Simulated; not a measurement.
**Bands by layer and vacuum level of the (110) face of fcc Ca (8-atom slab)**

How far below the vacuum do the levels of the (110) face of fcc Ca (8-atom slab) lie, and where along the normal do they sit?

Calculated with an electronic-structure code; DFT, PBE, plane-wave PAW, default files, scalar-relativistic.

This is a report of a sequence of runs, with most program output left out.

### Step 1. The starting structure

The structure is cubic, space group Fm-3m (No. 225). Conventional cell: a = 5.588 Å, b = 5.588 Å, c = 5.588 Å, α = 90.00°, β = 90.00°, γ = 90.00°. Ca has 12 Ca at 3.95 Å nearest.

As a file:

```cif
data_structure
_symmetry_space_group_name_H-M 'P 1'
_symmetry_Int_Tables_number 1
_cell_length_a 3.9516
_cell_length_b 3.9516
_cell_length_c 3.9516
_cell_angle_alpha 60.000
_cell_angle_beta 60.000
_cell_angle_gamma 60.000
_cell_volume 43.63
loop_
_atom_site_label
_atom_site_type_symbol
_atom_site_fract_x
_atom_site_fract_y
_atom_site_fract_z
_atom_site_occupancy
Ca1 Ca 0.00000 0.00000 0.00000 1
```

### Step 2. The crystal that the slab is cut from

The crystal itself, as given and without relaxation, is the reference for what the surface changes.

File input.yaml:

```yaml
crystal:
  lattice:
    - [0.0, 2.7942, 2.7942]
    - [2.7942, 0.0, 2.7942]
    - [2.7942, 2.7942, 0.0]
  atoms:
    - { symbol: Ca, position: [0.0, 0.0, 0.0] }
kpoints:
  mp_grid: { grid: [12, 12, 12] }
scf:
  occupations: { method: fermi_dirac, width: 0.05 }
  n_extra_bands: 12
hamiltonian:
  xc: pbe
  pseudopotentials: { kind: paw }
output:
  forces: true
  stress: true
  efg: { contact_densities: true }
  dos:
    projected: true
    de: 0.05
    e_range: [-30, 12]
    nscf_kmesh: { grid: [18, 18, 18] }
```

On the command line:

```bash
dft run input.yaml --threads 4 --pin off --max-ram 12288MiB --backend cpu --events-out ev --progress --plain --runs-dir out
```

Elapsed: 1.4 s, on 4 threads of Intel Xeon 6975P-C (Granite Rapids), shared host; peak memory 0.41 GiB.

Numbers from this step:

* free energy: -1816.8620 eV
* energy at zero smearing: -1816.8559 eV
* smearing term TS: 0.01219 eV
* Fermi energy: 4.714 eV
* symmetry operations: 48
* pressure: -0.5473 GPa
* zero of energy: Fermi level
* share of occupied states in no projected shell: 0.0633 of the occupied states in the window
* DOS at the Fermi level: 1.498 states/eV/cell

The spectra weight each projected shell by its atomic cross section (Dirac–Hartree–Slater) and angular factor, for linear light with the analyser at 0° from the polarisation. Broadening, on top of any smearing of the DOS itself: a Gaussian of 0.45 eV and a Lorentzian of 0.2 eV plus 0.03 times the binding energy (full widths), Fermi edge at 77 K. Curves are cut 10 eV under the photon energy, above any shell that the free atom's threshold puts out of reach, or at the lower edge of the window: 11.2 eV at 21.2 eV, 24.6 eV at 150 eV, 24.6 eV at 1486.7 eV, 24.6 eV at 2984.3 eV and 24.6 eV at 5950 eV. Dipole terms alone, which is rough above 3 keV; no background, satellites or final-state effects.

How the area divides among the shells (%):

| shell | 21.2 eV | 150 eV | 1486.7 eV | 2984.3 eV | 5950 eV |
| --- | --- | --- | --- | --- | --- |
| Ca 4s | 13.7 | 1.9 | 4.6 | 8.9 | 17.5 |
| Ca 3p | 0.0 | 94.6 | 95.2 | 91.0 | 82.4 |
| Ca 3d* | 86.2 | 3.5 | 0.2 | 0.1 | 0.0 |

At the Fermi level the DOS is 1.50 states/eV a cell.

### Step 3. Relaxing the atoms

System of this step: Ca. The cell holds 8 atoms: 8 Ca. Its edges and angles: a = 5.588 Å, b = 3.952 Å, c = 29.831 Å, α = 90.0°, β = 90.0°, γ = 90.0°. It derives from Ca. How the cell was made: stoichiometric; both faces alike. Regions: L1, 1 atom (1 Ca); L2, 1 atom (1 Ca); L3, 1 atom (1 Ca); mid, 2 atoms (2 Ca); rest, 3 atoms (3 Ca). Vacuum lies along c.

Levels and vacuum steps follow bond lengths, so the atoms are relaxed first. 2 atoms are held to stand for the bulk.

File input.yaml:

```yaml
crystal:
  lattice:
    - [5.5884, 0.0, 0.0]
    - [0.0, 3.951595536, 0.0]
    - [0.0, 0.0, 29.8305843759]
  atoms:
    - { symbol: Ca, position: [1.0, 0.0, 0.731818864] }
    - { symbol: Ca, position: [0.5, 0.5, 0.665584903] }
    - { symbol: Ca, position: [1.0, 0.0, 0.599350942] }
    - { symbol: Ca, position: [0.5, 0.5, 0.533116981] }
    - { symbol: Ca, position: [1.0, 0.0, 0.466883019] }
    - { symbol: Ca, position: [0.5, 0.5, 0.400649058] }
    - { symbol: Ca, position: [1.0, 0.0, 0.334415097] }
    - { symbol: Ca, position: [0.5, 0.5, 0.268181136] }
kpoints:
  mp_grid: { grid: [6, 8, 1] }
scf:
  occupations: { method: fermi_dirac, width: 0.05 }
  n_extra_bands: 8
hamiltonian:
  xc: pbe
  pseudopotentials: { kind: paw }
output:
  forces: true
  write_potential: true
  volumetric_format: []
relax:
  f_tol: 0.03
  max_steps: 45
  constraints: [{ sites: [3, 4] }]
```

Elapsed: 24 s, on 4 threads; peak memory 1.3 GiB.

Relaxation path:

| step | energy less that of the first step (eV) | largest force component (eV/Å) |
| --- | --- | --- |
| 1 | 0.0000 | 0.1323 |
| 2 | -0.0178 | 0.0830 |
| 3 | -0.0262 | 0.0192 |

The run keeps the 8 symmetry operations that it works with, so distortions that break them were not tested.

The atoms that moved most (Å):

| atom | dx | dy | dz | length |
| --- | --- | --- | --- | --- |
| Ca1 | 0.000 | 0.000 | -0.210 | 0.210 |
| Ca8 | 0.000 | 0.000 | 0.210 | 0.210 |
| Ca2 | 0.000 | 0.000 | -0.105 | 0.105 |
| Ca7 | 0.000 | 0.000 | 0.105 | 0.105 |
| Ca3 | 0.000 | 0.000 | -0.031 | 0.031 |
| Ca6 | 0.000 | 0.000 | 0.031 | 0.031 |

Final coordinates:

```cif
data_structure
_symmetry_space_group_name_H-M 'P 1'
_symmetry_Int_Tables_number 1
_cell_length_a 5.5884
_cell_length_b 3.9516
_cell_length_c 29.8306
_cell_angle_alpha 90.000
_cell_angle_beta 90.000
_cell_angle_gamma 90.000
_cell_volume 658.75
loop_
_atom_site_label
_atom_site_type_symbol
_atom_site_fract_x
_atom_site_fract_y
_atom_site_fract_z
_atom_site_occupancy
Ca1 Ca 0.00000 0.00000 0.72477 1
Ca2 Ca 0.50000 0.50000 0.66207 1
Ca3 Ca 0.00000 0.00000 0.59833 1
Ca4 Ca 0.50000 0.50000 0.53312 1
Ca5 Ca 0.00000 0.00000 0.46688 1
Ca6 Ca 0.50000 0.50000 0.40167 1
Ca7 Ca 0.00000 0.00000 0.33793 1
Ca8 Ca 0.50000 0.50000 0.27523 1
```

This step gave:

```yaml
free_energy: -14533.4369 eV
energy_at_zero_smearing: -14533.3837 eV
smearing_term_ts: 0.1062 eV
fermi_energy: 1.268 eV
symmetry_operations: 8
work_function_upper_face: 2.799 eV
work_function_lower_face: 2.799 eV
```

The relaxation ends 3.3 meV an atom lower, with a largest force component of 0.019 eV/Å on the free atoms.

### Step 4. Layer-resolved bands, DOS and potential

The main run: bands along the zone's path, each state's share in the top and middle regions, the DOS and the planar potential.

File input.yaml:

```yaml
crystal:
  lattice:
    - [5.5884, 0.0, 0.0]
    - [0.0, 3.951595536, 0.0]
    - [0.0, 0.0, 29.8305843759]
  atoms:
    - { symbol: Ca, position: [1.0, 0.0, 0.7247699088] }
    - { symbol: Ca, position: [0.5, 0.5, 0.6620706529] }
    - { symbol: Ca, position: [1.0, 0.0, 0.5983262352] }
    - { symbol: Ca, position: [0.5, 0.5, 0.533116981] }
    - { symbol: Ca, position: [1.0, 0.0, 0.466883019] }
    - { symbol: Ca, position: [0.5, 0.5, 0.4016737648] }
    - { symbol: Ca, position: [1.0, 0.0, 0.3379293471] }
    - { symbol: Ca, position: [0.5, 0.5, 0.2752300912] }
kpoints:
  mp_grid: { grid: [8, 10, 1] }
scf:
  occupations: { method: fermi_dirac, width: 0.05 }
  n_extra_bands: 20
hamiltonian:
  xc: pbe
  pseudopotentials: { kind: paw }
output:
  forces: true
  write_potential: true
  volumetric_format: []
  efg: { contact_densities: true }
  dos:
    projected: true
    de: 0.05
    e_range: [-30, 12]
    method: { smearing: { sigma: 0.15, scheme: gaussian } }
  eigenstates:
    kpoints:
      - [0.5, 0.0, 0.0]
      - [0.45, 0.0, 0.0]
      - [0.4, 0.0, 0.0]
      - [0.35, 0.0, 0.0]
      - [0.3, 0.0, 0.0]
      - [0.25, 0.0, 0.0]
      # [... 40 more points ...]
      - [0.5, 0.07142857, 0.0]
      - [0.5, 0.03571429, 0.0]
    e_range: [-8.0, 4.0]
    unfold:
      supercell_matrix: [[1, 0, 0], [0, 1, 0], [0, 0, 1]]
      layers:
        axis: 3
        edges: [0.14114, 0.369801, 0.405428, 0.594572, 0.630198, 0.858859]
```

Wall time 31 s (4 threads); peak memory 2 GiB; 2 min of CPU time.

Numbers from this step:

| Item | Value |
| --- | --- |
| free energy | -14533.4432 eV |
| energy at zero smearing | -14533.3940 eV |
| smearing term TS | 0.09854 eV |
| Fermi energy | 1.258 eV |
| share of occupied states in no projected shell | 0.0625 of the occupied states in the window |
| DOS at the Fermi level | 11.49 states/eV/cell |
| work function, upper face | 2.817 eV |
| work function, lower face | 2.817 eV |

A(k,E), total over k along the path and E. Zero: Fermi level.

Values in eV⁻¹, 12 rows by 16 columns, each cell a mean:
```
 8.4  7.9  6.1  4.5  5.9  7.3  6.1  4.9  5.2  5.5  5.6  5.5  7.1  9.9 10.8  8.9
 5.1  6.0  8.1  9.6 10.7 11.2 12.9 14.2 13.5 11.0  8.0  8.1 10.9  9.3  6.8  5.2
 3.2  3.1  4.3  5.1  4.7  4.2  4.5  3.0  2.9  5.6 10.0 10.5  5.9  3.4  2.8  2.9
 2.0  3.4  3.1  1.6  1.5  1.4  1.9  4.5  4.7  5.2  4.9  4.8  4.2  3.4  2.4  2.3
 3.5  2.7  1.2  1.1  1.2  1.4  1.6  2.5  2.6  1.5  0.3  0.2  2.6  4.6  4.1  2.9
 3.8  1.6  1.3  1.2  1.3  1.6  2.1  0.4  0.1  0.1  0.1  0.1  0.1  1.0  3.5  4.7
 0.6  2.1  1.7  1.8  1.8  1.9  0.4  0.0  0.0  0.0  0.0  0.0  0.0  0.1  0.1  0.2
 0.0  0.1  0.9  1.1  0.7  0.1  0.0  0.0  0.0  0.0  0.0  0.0  0.0  0.0  0.0  0.0
 0.0  0.0  0.0  0.0  0.0  0.0  0.0  0.0  0.0  0.0  0.0  0.0  0.0  0.0  0.0  0.0
 0.0  0.0  0.0  0.0  0.0  0.0  0.0  0.0  0.0  0.0  0.0  0.0  0.0  0.0  0.0  0.0
 0.0  0.0  0.0  0.0  0.0  0.0  0.0  0.0  0.0  0.0  0.0  0.0  0.0  0.0  0.0  0.0
 0.0  0.0  0.0  0.0  0.0  0.0  0.0  0.0  0.0  0.0  0.0  0.0  0.0  0.0  0.0  0.0
```
Columns: k along the path (Å⁻¹) from 0 to 2.71; rows upwards: E (eV) from -7.7 to 1.92.

A(k,E), top over k along the path and E. Zero: Fermi level.

Ten even steps from '0' (0.00 eV⁻¹) to '9' (4.32 eV⁻¹), each cell a mean:
```
765443234432110012344456799887
656653334677655544333344544566
333457777655677765555566774333
332223444567778888865557633333
222222222333310012357853112222
000122221001233232223322210000
012210001110113233332232212110
122100100001012321100012223111
221100001100110000000000132223
321001100011100000000000012333
111111011101000000000000000011
001100000110000000000000000000
000011111000000000000000000000
000000000000000000000000000000
000000000000000000000000000000
000000000000000000000000000000
000000000000000000000000000000
000000000000000000000000000000
000000000000000000000000000000
000000000000000000000000000000
000000000000000000000000000000
000000000000000000000000000000
```
Columns: k along the path (Å⁻¹) from 0 to 2.71; rows upwards: E (eV) from -7.7 to 1.92.

A(k,E), middle over k along the path and E. Zero: Fermi level.

Values in eV⁻¹, 12 rows by 16 columns, each cell a mean:
```
1.8 2.3 1.9 1.3 1.5 1.9 1.9 1.8 2.0 1.9 1.6 1.4 1.6 2.8 3.0 1.8
1.7 1.7 2.5 3.3 3.6 3.9 4.3 4.8 4.4 3.6 2.3 2.3 3.7 2.9 2.1 1.7
0.9 1.0 1.3 1.5 1.5 1.4 1.5 0.9 0.9 1.9 3.9 4.1 2.1 1.0 0.8 0.8
0.8 1.1 1.0 0.5 0.4 0.4 0.7 1.7 1.5 1.8 1.8 1.8 1.4 1.3 0.9 0.9
1.1 1.0 0.4 0.4 0.4 0.5 0.5 0.9 1.3 0.8 0.1 0.1 1.1 1.6 1.2 0.9
1.4 0.5 0.5 0.4 0.4 0.5 0.8 0.2 0.0 0.0 0.0 0.0 0.0 0.5 1.5 1.7
0.3 0.8 0.5 0.4 0.5 0.8 0.2 0.0 0.0 0.0 0.0 0.0 0.0 0.0 0.0 0.1
0.0 0.1 0.5 0.6 0.4 0.0 0.0 0.0 0.0 0.0 0.0 0.0 0.0 0.0 0.0 0.0
0.0 0.0 0.0 0.0 0.0 0.0 0.0 0.0 0.0 0.0 0.0 0.0 0.0 0.0 0.0 0.0
0.0 0.0 0.0 0.0 0.0 0.0 0.0 0.0 0.0 0.0 0.0 0.0 0.0 0.0 0.0 0.0
0.0 0.0 0.0 0.0 0.0 0.0 0.0 0.0 0.0 0.0 0.0 0.0 0.0 0.0 0.0 0.0
0.0 0.0 0.0 0.0 0.0 0.0 0.0 0.0 0.0 0.0 0.0 0.0 0.0 0.0 0.0 0.0
```
Columns: k along the path (Å⁻¹) from 0 to 2.71; rows upwards: E (eV) from -7.7 to 1.92.

Peaks of A(k,E) at the labelled points: for each region the eleven nearest the zero at most, each over 6 % of that point's highest, and the highest may be left out; weight and spread sum the levels within three half widths or 0.3 eV, so near peaks share levels. Peaks of the spectral function, the first 40 of 122 rows:

| point | weight on | E (eV) | A (1/eV) | weight near the peak | rms spread of levels (eV) |
| --- | --- | --- | --- | --- | --- |
| X | total | -2.26 | 12.87 | 2 | 0 |
| X | total | -1.74 | 12.8 | 2 | 0 |
| X | total | -1.16 | 12.84 | 2 | 0 |
| X | total | -0.02 | 12.7 | 2 | 0 |
| X | total | 0.4 | 12.99 | 2 | 0 |
| X | total | 0.84 | 13.39 | 2 | 0 |
| X | total | 1.18 | 15.34 | 4 | 0.057 |
| X | total | 1.3 | 15.04 | 4 | 0.057 |
| X | total | 1.86 | 16.48 | 8 | 0.115 |
| X | total | 1.94 | 17.96 | 10 | 0.12 |
| X | top | -2.58 | 1.947 | 0.295 | 0 |
| X | top | -2.26 | 3.961 | 0.623 | 0 |
| X | top | -1.74 | 4.007 | 0.629 | 0 |
| X | top | -1.16 | 2.973 | 0.461 | 0 |
| X | top | -0.02 | 3.71 | 0.583 | 0 |
| X | top | 0.4 | 4.392 | 0.681 | 0 |
| X | top | 0.84 | 3.81 | 0.569 | 0 |
| X | top | 1.3 | 6.479 | 1.217 | 0.046 |
| X | top | 1.86 | 6.868 | 2.547 | 0.113 |
| X | top | 1.94 | 6.808 | 2.685 | 0.118 |
| X | middle | -2.58 | 6.788 | 1.086 | 0 |
| X | middle | -2.26 | 2.522 | 0.372 | 0 |
| X | middle | -1.74 | 4.266 | 0.667 | 0 |
| X | middle | -1.16 | 5.08 | 0.794 | 0 |
| X | middle | -0.02 | 3.29 | 0.516 | 0 |
| X | middle | 0.4 | 3.458 | 0.53 | 0 |
| X | middle | 0.84 | 4.03 | 0.6 | 0 |
| X | middle | 1.18 | 7.18 | 1.113 | 0.012 |
| X | middle | 1.96 | 3.279 | 3.22 | 0.083 |
| Γ | total | -1.18 | 6.304 | 1 | 0 |
| Γ | total | -0.36 | 9.394 | 3 | 0.136 |
| Γ | total | -0.08 | 6.986 | 2 | 0.125 |
| Γ | total | 0.26 | 8.163 | 2 | 0.053 |
| Γ | total | 0.36 | 8.34 | 3 | 0.14 |
| Γ | total | 0.58 | 9.135 | 5 | 0.16 |
| Γ | total | 0.72 | 15.47 | 6 | 0.137 |
| Γ | total | 0.82 | 11.7 | 8 | 0.156 |
| Γ | total | 1.02 | 19.33 | 7 | 0.167 |
| Γ | total | 1.3 | 7.632 | 4 | 0.226 |
| Γ | total | 1.58 | 7.42 | 3 | 0.194 |

The DOS has structure finer than the step of the table below, so its rows give means over 1 eV, whole bins alone (the curve runs from -25.8 to 1.73 eV). Peaks (eV: height): total -23.8: 41.0, -23.1: 119, 0.7: 21.3; Ca 3d* 0.7: 20.9; Ca 4s -1.1: 5.09; Ca 4p -1.9: 0.0339; Ca 3p -23.8: 41.0, -23.1: 118.

* holds the states left over by the projection beside any projected weight of its own. Table of DOS by E, zero at the Fermi level; means over each step; values in states/eV/cell:

| E (eV) | total | Ca 3d* | Ca 4s | Ca 4p | Ca 3p |
| --- | --- | --- | --- | --- | --- |
| -25 | 0 | 0 | 0 | 0 | 0 |
| -24 | 11.7 | 0 | 0.0136 | 0 | 11.7 |
| -23 | 36.3 | 0 | 0.0607 | 0 | 36.3 |
| -22 | 4.3e-4 | 0 | 0 | 0 | 4.3e-4 |
| -21 | 0 | 0 | 0 | 0 | 0 |
| -20 | 0 | 0 | 0 | 0 | 0 |
| -19 | 0 | 0 | 0 | 0 | 0 |
| -18 | 0 | 0 | 0 | 0 | 0 |
| -17 | 0 | 0 | 0 | 0 | 0 |
| -16 | 0 | 0 | 0 | 0 | 0 |
| -15 | 0 | 0 | 0 | 0 | 0 |
| -14 | 0 | 0 | 0 | 0 | 0 |
| -13 | 0 | 0 | 0 | 0 | 0 |
| -12 | 0 | 0 | 0 | 0 | 0 |
| -11 | 0 | 0 | 0 | 0 | 0 |
| -10 | 0 | 0 | 0 | 0 | 0 |
| -9 | 0 | 0 | 0 | 0 | 0 |
| -8 | 0 | 0 | 0 | 0 | 0 |
| -7 | 0 | 0 | 0 | 0 | 0 |
| -6 | 0 | 0 | 0 | 0 | 0 |
| -5 | 0 | 0 | 0 | 0 | 0 |
| -4 | 0.356 | 0.00155 | 0.354 | 0.00126 | 0 |
| -3 | 2.06 | 0.0287 | 2.02 | 0.0157 | 0 |
| -2 | 3.55 | 0.193 | 3.33 | 0.0275 | 0 |
| -1 | 5.80 | 1.19 | 4.59 | 0.0207 | 0 |
| 0 | 10.6 | 8.30 | 2.28 | 0.00467 | 0 |
| 1 | 18.9 | 18.5 | 0.375 | 0.00169 | 0 |

Simulated valence spectra by photon energy, shown to 13 eV, since a deeper line would dwarf them at some energies; the 100 % can be that line's tail at the edge; this run's widths, added to any smearing of the DOS itself: Gaussian 0.2 eV, Lorentzian 0.2 eV plus 0.05 an eV of depth. Table of intensity by binding energy, zero at the Fermi level; values in % of the maximum within 13 eV:

| binding energy (eV) | 21.2 eV | 60 eV | 1486.7 eV | 5414.7 eV | 9251.7 eV |
| --- | --- | --- | --- | --- | --- |
| -1.0 | 1.97 | 2.05 | 4.61 | 3.06 | 2.80 |
| -0.5 | 5.95 | 6.03 | 7.75 | 5.85 | 5.57 |
| 0.0 | 74.3 | 74.1 | 42.5 | 34.5 | 33.9 |
| 0.5 | 59.5 | 60.4 | 89.3 | 86.2 | 86.1 |
| 1.0 | 31.1 | 32.8 | 99.8 | 99.8 | 99.8 |
| 1.5 | 15.5 | 17.3 | 82.7 | 83.1 | 83.0 |
| 2.0 | 8.75 | 10.3 | 71.1 | 71.8 | 71.8 |
| 2.5 | 5.05 | 6.08 | 55.6 | 56.2 | 56.2 |
| 3.0 | 3.01 | 3.55 | 41.1 | 41.5 | 41.5 |
| 3.5 | 1.68 | 1.91 | 26.5 | 26.3 | 26.3 |
| 4.0 | 0.703 | 0.820 | 11.3 | 9.73 | 9.45 |
| 4.5 | 0.366 | 0.478 | 6.14 | 3.88 | 3.48 |
| 5.0 | 0.254 | 0.363 | 5.15 | 2.65 | 2.21 |
| 5.5 | 0.193 | 0.301 | 4.86 | 2.18 | 1.71 |
| 6.0 | 0.153 | 0.264 | 4.81 | 1.95 | 1.45 |
| 6.5 | 0.125 | 0.240 | 4.88 | 1.84 | 1.30 |
| 7.0 | 0.105 | 0.224 | 5.03 | 1.79 | 1.22 |
| 7.5 | 0.0888 | 0.214 | 5.24 | 1.79 | 1.18 |
| 8.0 | 0.0764 | 0.209 | 5.50 | 1.81 | 1.17 |
| 8.5 | 0.0665 | 0.207 | 5.81 | 1.87 | 1.18 |
| 9.0 | 0.0584 | 0.208 | 6.17 | 1.94 | 1.20 |
| 9.5 | 0.0518 | 0.211 | 6.58 | 2.04 | 1.24 |
| 10.0 | 0.0462 | 0.217 | 7.05 | 2.15 | 1.29 |
| 10.5 | 0.0415 | 0.225 | 7.57 | 2.29 | 1.36 |
| 11.0 | 0.0375 | 0.235 | 8.17 | 2.45 | 1.45 |
| 11.5 | - | 0.248 | 8.85 | 2.64 | 1.54 |
| 12.0 | - | 0.263 | 9.63 | 2.85 | 1.66 |
| 12.5 | - | 0.282 | 10.5 | 3.10 | 1.80 |

Maxima picked by a test of local sharpness, so broad peaks and shoulders can be missing; peaks within 0.45 eV of a curve's cut are left out. Valence peaks, by row:

| photon energy (eV) | binding energy (eV) | height (% of the maximum within 13 eV) | main shell | its share (%) |
| --- | --- | --- | --- | --- |
| 21.2 | 0.15 | 100 | Ca 3d* | 97.12 |
| 60 | 23.7 | 57.25 | Ca 3p | 99.94 |
| 60 | 0.15 | 100 | Ca 3d* | 95.51 |
| 1487 | 23.15 | 2140 | Ca 3p | 99.97 |
| 1487 | 1 | 100 | Ca 4s | 94.66 |
| 5415 | 23.15 | 629.9 | Ca 3p | 99.89 |
| 5415 | 1 | 100 | Ca 4s | 99.07 |
| 9252 | 23.15 | 357 | Ca 3p | 99.8 |
| 9252 | 1 | 100 | Ca 4s | 99.52 |

The planar mean, electrostatic potential oscillates, so the rows of the table below give means over windows of 1.94 Å about each position, cut where the curve ends. Its maxima inside the range that stand out by 2 % of the span (Å: eV): 9.1: -1.46, 11.0: -1.10, 13.0: -0.972, 14.9: -0.861, 16.9: -0.972, 18.8: -1.10, 20.7: -1.46. Its minima: 8.2: -5.07, 10.1: -4.74, 11.9: -4.79, 13.9: -4.76, 16.0: -4.76, 17.9: -4.79, 19.7: -4.74, 21.6: -5.07.

From the Fermi level. The planar mean, electrostatic potential by z; means over each step:

| z (Å) | planar mean, electrostatic potential (eV) |
| --- | --- |
| 0.97 | 2.82 |
| 2.91 | 2.82 |
| 4.85 | 2.76 |
| 6.79 | 1.09 |
| 8.73 | -3.23 |
| 10.67 | -2.96 |
| 12.61 | -2.87 |
| 14.55 | -2.79 |
| 16.49 | -2.86 |
| 18.43 | -2.96 |
| 20.37 | -3.18 |
| 22.31 | -1.49 |
| 24.25 | 2.59 |
| 26.19 | 2.81 |
| 28.13 | 2.82 |

The spectra weight each projected shell by its atomic cross section (Dirac–Hartree–Slater) and angular factor, for linear light with the analyser at 30° from the polarisation. Broadening, on top of any smearing of the DOS itself: a Gaussian of 0.2 eV and a Lorentzian of 0.2 eV plus 0.05 times the binding energy (full widths), Fermi edge at 20 K. Each atom is damped by exp[−depth/(λ cos θ)], θ = 75° from the normal, λ from the universal curve. Curves are cut 10 eV under the photon energy, above any shell that the free atom's threshold puts out of reach, or at the lower edge of the window: 11.2 eV at 21.2 eV, 25.8 eV at 60 eV, 25.8 eV at 1486.7 eV, 25.8 eV at 5414.7 eV and 25.8 eV at 9251.7 eV. A star in tables and legends marks shells that hold the states left over by the projection (6.2 % of the filled ones), a stand-in for orbitals that the files don't project on. Dipole terms alone, which is rough above 3 keV; no background, satellites or final-state effects.

How the area divides among the shells (%):

| shell | 21.2 eV | 60 eV | 1486.7 eV | 5414.7 eV | 9251.7 eV |
| --- | --- | --- | --- | --- | --- |
| Ca 4s | 12.0 | 7.3 | 4.5 | 14.7 | 23.6 |
| Ca 3p | 0.0 | 55.5 | 95.3 | 85.2 | 76.4 |
| Ca 3d* | 88.0 | 37.2 | 0.2 | 0.0 | 0.0 |

(Continued in part 2 of 2.)

[Logs are printed without paths, hosts, clocks, repeated set-up lines and the standing remarks that a program may print on its own settings, such as how far it seeks lower states.]

[Hosts, paths, dates, database ids (printed as entryN), source tags and the programs' standing remarks are cut or masked in the printed files.]

[Maps of the electrostatic potential energy from the program leave out the sawtooth potential of an applied field or a dipole correction, so their vacuum need not be flat; work functions include it.]
